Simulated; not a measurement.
# In2O3 (R-3c): C_In, q = 0, part 2 of 2

Wanted: the geometry of C_In at charge 0 in In2O3 (R-3c), and the states that it brings. We take a cell of 80 host atoms with 1 In taken out and 1 C put in.

Plane-wave PAW DFT, r2SCAN; relaxation and single points of a defect supercell.

So far. Step 2 (Geometry, r2SCAN): Among the atoms that came to bonding distance: O19–C2 1.30 Å (from 2.13); O28–C2 1.30 Å (from 2.13); O50–C2 1.30 Å (from 2.13).

### Step 3. Single point on the relaxed structure

Level of this step: plane-wave PAW DFT, r2SCAN; single point of a neutral defect supercell on the structure relaxed with r2SCAN; PAW set soft_1.

Defect states can disperse in a cell of this size, so the energy is taken again at a 2×2×2 shifted mesh, on the relaxed structure. This run also reports how far each state near the gap is spread, and the spin density at the nuclei.

The sampling is now a 2×2×2 shifted mesh.

Input file q0_M1.point/input.yaml:

```yaml
crystal:
  checkpoint: "../q0_M1.relax.run"
  host: checkpoint
basis:
  ecutwfc: 500
  xc_grid: 2
hamiltonian:
  xc: r2scan
  pseudopotentials: { kind: paw, paw: { folder: soft_1 } }
kpoints:
  mp_grid: { grid: [2, 2, 2], shift: [0.5, 0.5, 0.5] }
magnetization:
  spin_polarized: true
  initial_magnetization: 1
  spin_locking: { lock_magnetization: hard }
scf:
  occupations: { method: fermi_dirac, width: 0.01 }
  max_iter: 80
output:
  forces: true
  eigenvalues: true
  charged_corrections:
    epsilon: [5.22, 5.22, 4.98]
    static_epsilon: [12.14, 12.14, 15.15]
    defect_position: [0.428533, 0.428533, 0.428533]
  eigenstates: { localisation: true }
  populations: true
  efg: {}
  band_densities: [{ bands: [v1, v1] }, { bands: [c1, c1] }]
  write_density: true
  write_potential: true
  volumetric_format: npy
checkpoint:
  read: "../q0_M1.relax.run"
  write: "../q0_M1.point.run"
  compress: false
  write_wavefunctions: false
  write_every: 100000
```

Launch:

```bash
dft run input.yaml --threads 4 --pin off --max-ram 15073MiB --backend cpu --events-out ev --progress --plain --runs-dir out
```

Numbers of over 12 decimals in the logs are rounded to 6 here.

The log of the run:

```text
[...]
crystal.checkpoint: the structure is that of <dir>, a `relax` run, at its step 12: its result, under r2scan at a charge of 0 e; 80 atoms read, 0 with a starting moment; crystal.structure_sha256 for this input is
In: output.efg is read without spin–orbit coupling, which moves field gradients at and beside such atoms by some per cent and up to a factor of two; PAW files take it under magnetization.noncollinear and magnetization.spin_orbit
[...]
Crystal: 80 atoms, lattice volume = 1020.616 Å³
Basis set: ecut = 500 eV, 25859 PW (Γ), exchange–correlation on 180×180×180 points (8 copies of the dense FFT grid, shifted against one another)
Bands: 428, of which v1, the nominal top of the filled ones, is band 348 counted from 1 (347 counted from 0)
Symmetry: 1 space group operations
[...]
k-points: 4 of 8 (time reversal used)
[...]
Stability of the state it starts from, as read at its close in the collinear treatment: not read, because the mixer in use, unlike msr1, does not test its closes by its own steps (another_mixer); its run was given moments
Starting moments: Σ|m| = 1 μB on 80 of 80 sites; this step starts from the density that it was given
[...]
SCF iter   9: F=-201528.902564 eV  HF=-201528.902564 eV  |F-HF|=1.09e-8  |Δ(HF+E_count)|=   3.51e-8  Δρ=1.00e-6 (↑9.30e-7 ↓1.00e-6)  dr2=2.73e-8  dr2_τ=2.63e-10  dr2_m=2.55e-10  M=1.000 μB ∫|m|=1.058 μB  ethr=1.19e-11  ⟨swp⟩=7.1  Hψ=18658  notcnv=0
SCF 1 converged in 9 iterations: F = -201528.902564 eV  dr2 = 2.73e-8
[...]
this state was not tested for a lower state beside it, because the mixer in use, unlike msr1, does not test its closes by its own steps (another_mixer; see scf.mixing.algorithm and scf.lower_state_search)
SCF converged after 9 iterations
Magnetization: 1.0000 μB (348.0000 up, 347.0000 down)
Absolute magnetization: 1.0342 μB (∫|ρ↑−ρ↓|, with the PAW one-centre terms)
[...]
Per-site moments (μB) at R_I (Å): [(0.002415, 0.883670), (0.00166145, 0.536019), (0.00331159, 0.878600), [... 77 left out ...]
Free energy (F): -201528.902564 eV
[...]
Internal energy: -201528.902564 eV  (E = F + TS)
E sigma→0 (E₀):  -201528.902564 eV
Fermi energy:    10.861699 (↑ 11.599801, ↓ 9.469200) eV
[...]
--- Forces (eV/Å), atoms counted from 1 ---
  atom   1  In     0.00013606     0.00013179     0.01164260
  atom   2  C      0.00138156     0.00118024     0.00172749
  [... 13 atoms left out ...]
  atom  16  O     -0.01544555     0.01728217    -0.00267912
  [... 2 atoms left out ...]
  atom  19  O      0.01188781     0.02794301     0.00084524
  [... 7 atoms left out ...]
  atom  27  O      0.02222545     0.00485511    -0.00204071
  atom  28  O      0.01665333    -0.02491817     0.00068956
  [... 5 atoms left out ...]
  atom  34  In    -0.01686399    -0.01131411     0.01823594
  [... 10 atoms left out ...]
  atom  45  O     -0.00766831    -0.02210491    -0.00230789
  [... 4 atoms left out ...]
  atom  50  O     -0.03042962    -0.00394224     0.00042883
  [... 13 atoms left out ...]
  atom  64  In    -0.00032494     0.01967196     0.01867024
  [... 16 atoms left out ...]
  max |Σ_I F_I| component: 2.43e-4 eV/Å
--- PAW observables at the nuclei: V_zz in 10²¹ V/m², potentials from the cell's mean, atoms counted from 1 ---
  atom   1  In V_zz =    +3.203045   η = 0.0034   by run symmetry: allowed
            electrostatic potential = -7942.618864 V   contact ρ = 1198050.097861 e/Å³   contact ρ_s (e/Å³): all electrons +1.491352, valence +1.447734
  atom   2  C  V_zz =    +2.679104   η = 0.0003   by run symmetry: allowed
[...]
atom  16  O  V_zz =    -8.445215   η = 0.5368   by run symmetry: allowed
[...]
atom  19  O  V_zz =   +13.329116   η = 0.5941   by run symmetry: allowed
[...]
atom  27  O  V_zz =    -8.445492   η = 0.5365   by run symmetry: allowed
[...]
atom  28  O  V_zz =   +13.329132   η = 0.5942   by run symmetry: allowed
[...]
atom  34  In V_zz =   +13.449096   η = 0.6046   by run symmetry: allowed
[...]
atom  45  O  V_zz =    -8.445288   η = 0.5366   by run symmetry: allowed
[...]
atom  50  O  V_zz =   +13.329968   η = 0.5938   by run symmetry: allowed
[...]
atom  64  In V_zz =   +13.449738   η = 0.6054   by run symmetry: allowed
[...]
--- Band table (eV; the first three rows and the last of 8) ---
[...]
[... further k-points left out ...]
--- Löwdin populations: 80 sites ---
  site symbol       q [e]    m [muB]
     0     In     11.7371     0.0121
     1      C      3.2221     0.0028
  [... 13 atoms left out ...]
    15      O      6.7993     0.0091
  [... 2 atoms left out ...]
    18      O      6.4777     0.0061
  [... 7 atoms left out ...]
    26      O      6.7993     0.0091
    27      O      6.4777     0.0061
  [... 5 atoms left out ...]
    33     In     11.7502     0.0187
  [... 10 atoms left out ...]
    44      O      6.7993     0.0091
  [... 4 atoms left out ...]
    49      O      6.4777     0.0061
  [... 13 atoms left out ...]
    63     In     11.7502     0.0187
  [... 16 atoms left out ...]
  spilling = 0.003802 (of n_electrons = 695.000000)
--- Band densities, each state counted as filled ---
  window                                       electrons  max residual (eV)  cut levels
  bands: [v1, v1]                    1.000000 + 1.000000             9.1e-5           0
  bands: [c1, c1]                    1.000000 + 1.000000             9.0e-5           0
```

Elapsed: 11 min, on 4 threads of Arm Neoverse V1, shared host; peak memory 11 GiB; 45 min of CPU time.

The column dr2 measures how far the density is from self-consistency, as an energy; F and HF (Harris–Foulkes) agree once it is small.

Under r2SCAN at a 2×2×2 shifted mesh the largest force component on this structure is 0.05 eV/Å.

States next to the filling edge at the first k-point, on the run's own zero (eigenstates.tsv). The participation number counts the atoms that a state is spread over, of 80; bands count from 0.

| spin | band | energy (eV) | occupation | participation | largest share on | share |
| --- | --- | --- | --- | --- | --- | --- |
| down | 341 | 8.246 | 1.00 | 32.4 | O39 | 0.07 |
| down | 342 | 8.338 | 1.00 | 9.1 | O27 | 0.19 |
| down | 343 | 8.346 | 1.00 | 17.2 | O27 | 0.11 |
| down | 344 | 8.347 | 1.00 | 19.0 | O16 | 0.11 |
| down | 345 | 8.533 | 1.00 | 6.7 | O27 | 0.22 |
| down | 346 | 8.539 | 1.00 | 6.7 | O16 | 0.22 |
| down | 347 | 10.391 | 0.00 | 77.1 | In71 | 0.02 |
| down | 348 | 12.139 | 0.00 | 77.3 | In71 | 0.02 |
| down | 349 | 13.202 | 0.00 | 54.5 | In21 | 0.04 |
| down | 350 | 13.338 | 0.00 | 47.8 | In11 | 0.04 |
| down | 351 | 13.383 | 0.00 | 32.5 | In71 | 0.10 |
| up | 342 | 8.321 | 1.00 | 9.1 | O27 | 0.19 |
| up | 343 | 8.330 | 1.00 | 17.2 | O27 | 0.11 |
| up | 344 | 8.331 | 1.00 | 19.0 | O16 | 0.11 |
| up | 345 | 8.517 | 1.00 | 6.6 | O27 | 0.22 |
| up | 346 | 8.523 | 1.00 | 6.7 | O16 | 0.22 |
| up | 347 | 10.351 | 1.00 | 77.0 | In71 | 0.02 |
| up | 348 | 12.102 | 0.00 | 77.2 | In71 | 0.02 |
| up | 349 | 13.157 | 0.00 | 54.0 | In21 | 0.04 |
| up | 350 | 13.291 | 0.00 | 46.7 | In11 | 0.04 |
| up | 351 | 13.338 | 0.00 | 31.3 | In71 | 0.11 |
| up | 352 | 13.349 | 0.00 | 54.7 | In41 | 0.04 |

Valence electrons by atom (Löwdin), nearest atoms first, with the excess over far atoms of the same element, which can also hold differences between inequivalent host sites (the log counts sites from 0):

| atom | distance from the centre (Å) | electrons | excess |
| --- | --- | --- | --- |
| C2 | 0.89 | 3.222 | - |
| O28 | 1.58 | 6.478 | -0.308 |
| O19 | 1.58 | 6.478 | -0.308 |
| O50 | 1.59 | 6.478 | -0.308 |
| O27 | 2.47 | 6.799 | 0.013 |
| O45 | 2.47 | 6.799 | 0.013 |
| O16 | 2.47 | 6.799 | 0.013 |
| In1 | 2.95 | 11.737 | -0.020 |

The atoms' spheres hold 0.50 of the 1 μB, none over 0.02 μB.

Isotropic hyperfine couplings from the contact spin densities (Fermi contact term with core polarisation, no dipolar part), the largest:

| atom | isotope | distance from the centre (Å) | contact spin density (e/Å³) | A (MHz) |
| --- | --- | --- | --- | --- |
| In71 | 115In | 6.57 | 5.58 | 814.5 |
| In33 | 115In | 4.12 | 3.28 | 479.1 |
| In63 | 115In | 4.12 | 3.28 | 479.1 |
| In53 | 115In | 4.12 | 3.28 | 479.0 |
| In21 | 115In | 3.60 | 3.14 | 458.9 |
| In11 | 115In | 3.61 | 3.14 | 458.9 |
| In41 | 115In | 3.60 | 3.14 | 458.7 |
| In62 | 115In | 5.48 | 2.91 | 425.5 |
| In32 | 115In | 5.47 | 2.91 | 425.4 |
| In52 | 115In | 5.48 | 2.91 | 425.4 |

Spin density in the ac plane at fractional y = 0.429, through the centre, with atoms of C and O and In within 0.45 Å of it.

Ten even steps from '0' (-2.89 × 1e-3 e/Å³) to '9' (9.37 × 1e-3 e/Å³), each cell a mean:
```
432222222233211233222222222332134
433222222223310123322222222232002
443222222222332233322222222223212
443333333222233333332233332222333
333333444333222233332233333322222
322333445443322332222222333332223
842233333333322354222222222333225
553223322222222234322222244222222
222223322255322222222222247522222
222223322259732222222332223422222
222223322223432222222333222222222
222222222222233222222222223333333
322222222222235432222222222332123
332222222222234542222222222232002
332222222222222332222222222233212
333222222222222222222223332222333
333222233332222222222223433322222
222222223333222222222222333332223
532222222233222333222222222332225
542222223322222256322222344222223
222222223653222223322222257522222
222233322343222222222232223322222
222333332222222222222223222222333
322222222333223332222222223333443
```
Columns run along a (11.6 Å), rows up along c (11.6 Å). Atoms in or near the plane, at fractional coordinates: C at (0.46, 0.46), O at (0.27, 0.12), In at (0.43, 0.93), O at (0.34, 0.58), In at (0.93, 0.42), In at (0.93, 0.93).

Valence density in the ac plane at fractional y = 0.429, through the centre, with atoms of C and O and In within 0.45 Å of it. It is the smooth field of the valence electrons, not physical close to the nuclei.

Values in units of 1e0 e/Å³, 13 rows by 16 columns, each cell a mean:
```
0.3 0.1 0.1 0.3 0.3 0.7 5.9 4.6 0.4 0.1 0.1 0.3 0.3 0.8 5.7 4.3
0.9 0.1 0.1 0.3 0.6 0.3 1.6 4.0 0.9 0.1 0.1 0.2 0.5 0.3 1.9 4.5
0.3 0.1 0.0 0.1 0.4 0.3 0.2 0.5 0.3 0.1 0.1 0.2 0.4 0.3 0.2 0.5
1.9 0.4 0.0 0.1 0.2 0.2 0.2 1.1 1.7 0.3 0.1 0.3 0.7 0.3 0.2 1.0
0.9 0.6 0.1 0.1 0.6 1.6 0.4 0.2 0.8 0.5 0.1 0.4 2.1 1.3 0.2 0.2
0.1 0.1 0.1 0.1 0.3 2.8 2.1 0.3 0.1 0.1 0.1 0.1 0.4 0.8 0.3 0.1
0.1 0.0 0.1 0.1 0.1 0.2 0.9 1.3 0.8 0.1 0.1 0.1 0.1 0.6 2.9 1.3
0.8 0.1 0.1 0.4 0.3 0.1 0.1 0.6 1.1 0.5 0.1 0.3 0.4 0.4 4.7 6.6
0.6 0.1 0.1 0.2 0.5 0.2 0.1 0.1 0.1 0.1 0.1 0.2 0.5 0.2 0.4 1.4
0.8 0.1 0.1 0.2 0.4 0.3 0.2 0.5 0.4 0.1 0.1 0.2 0.5 0.3 0.3 1.0
1.9 0.5 0.1 0.6 1.8 0.6 0.2 0.9 1.8 0.5 0.1 0.5 1.7 0.6 0.2 0.8
0.3 0.3 0.2 0.3 1.7 1.5 0.2 0.1 0.4 0.4 0.2 0.2 1.4 1.2 0.2 0.1
0.0 0.1 0.1 0.1 0.2 0.5 0.9 0.2 0.1 0.1 0.1 0.1 0.1 0.5 0.7 0.2
```
Columns run along a (11.6 Å), rows up along c (11.6 Å). Atoms in or near the plane, at fractional coordinates: C at (0.46, 0.46), O at (0.27, 0.12), In at (0.43, 0.93), O at (0.34, 0.58), In at (0.93, 0.42), In at (0.93, 0.93).

Electrostatic potential energy in the ac plane at fractional y = 0.429, through the centre, with atoms of C and O and In within 0.45 Å of it. With pseudopotentials it is smooth inside the atoms' cores, unlike the true potential.

Ten even steps from '0' (-26 eV) to '9' (15 eV), each cell a mean:
```
799999999973000158999999998610003
389999999986100015899999999730000
168999988898620003799999888873000
368999887788875335799998778888532
788999876568998888899998655789987
789999987557899768999999865678987
248999998777899623799999887788984
326899999888899963589999744789998
988889999844799998888899841389999
999888999830059999998889985479999
999998999983016899999999999888899
999999999999741148999999998743468
799999999999971004899999998610003
379999999999996212689999999830000
158999988999999877889998888873000
368999886689999999999988777888632
788999986457899999999998645689987
799999997656899999999998754578986
258999998877899646999999877778972
337899984368999842588999634789997
988888995016999997788899831389999
999888898636999999988889985589999
999988899987788999999889998888899
999999999975224789999999998643468
```
Columns run along a (11.6 Å; values clipped at the 3rd and 97th percentile), rows up along c (11.6 Å). Atoms in or near the plane, at fractional coordinates: C at (0.46, 0.46), O at (0.27, 0.12), In at (0.43, 0.93), O at (0.34, 0.58), In at (0.93, 0.42), In at (0.93, 0.93).

### Step 4. Results

```
charge                                                                 : 0
total moment                                                           : 1.00 μB, locked in the input
energy gained in the first finished relaxation of this state as set up : 9.40 eV, from the randomly displaced start
largest displacement from the ideal sites                              : 0.89 Å
neighbours of C2                                                       : O 1.30, O 1.30, O 1.30, O 3.12, O 3.12, O 3.12, O 3.16, O 3.16, O 3.16 Å
move of C2 off its site                                                : 0.89 Å
states at the filling edge                                             : highest filled above lowest empty
```

**Reading.** At charge 0 the cell relaxes by 9.40 eV from its start (a figure that depends in part on that start) in its first finished relaxation; after the last one (r2SCAN) atoms stand up to 0.89 Å from the ideal sites. The energy fell by 9.398 eV from the randomly displaced start; against the sites as typed, C2 ends farthest off, by 0.89 Å, once the mean shift is taken out. C2 ends 0.89 Å from where it was put, so the defect's name tells the start alone. Under r2SCAN at a 2×2×2 shifted mesh, the highest filled level lies above the lowest empty one, over k-points or spin channels, under a smearing of 0.01 eV. Under r2SCAN the spin or a carrier reads as spread out; as far as it is, those hyperfine couplings shrink as the cell grows and aren't those of a centre alone. Limits: r2SCAN makes the gap too small and tends to spread out bound carriers; spin–orbit coupling, which can matter with heavy atoms, is left out.

[Logs are printed without paths, hosts, clocks, repeated set-up lines and the standing remarks that a program may print on its own settings, such as how far it seeks lower states.]

[Hosts, paths, dates, database ids (printed as entryN), source tags and the programs' standing remarks are cut or masked in the printed files.]

[A defect's name tells the site on which it was built; relaxed atoms can leave that site.]

[For some hosts the program warned that the k-mesh of the response run may be too coarse for force constants and the static dielectric constant; such warnings are not shown here.]
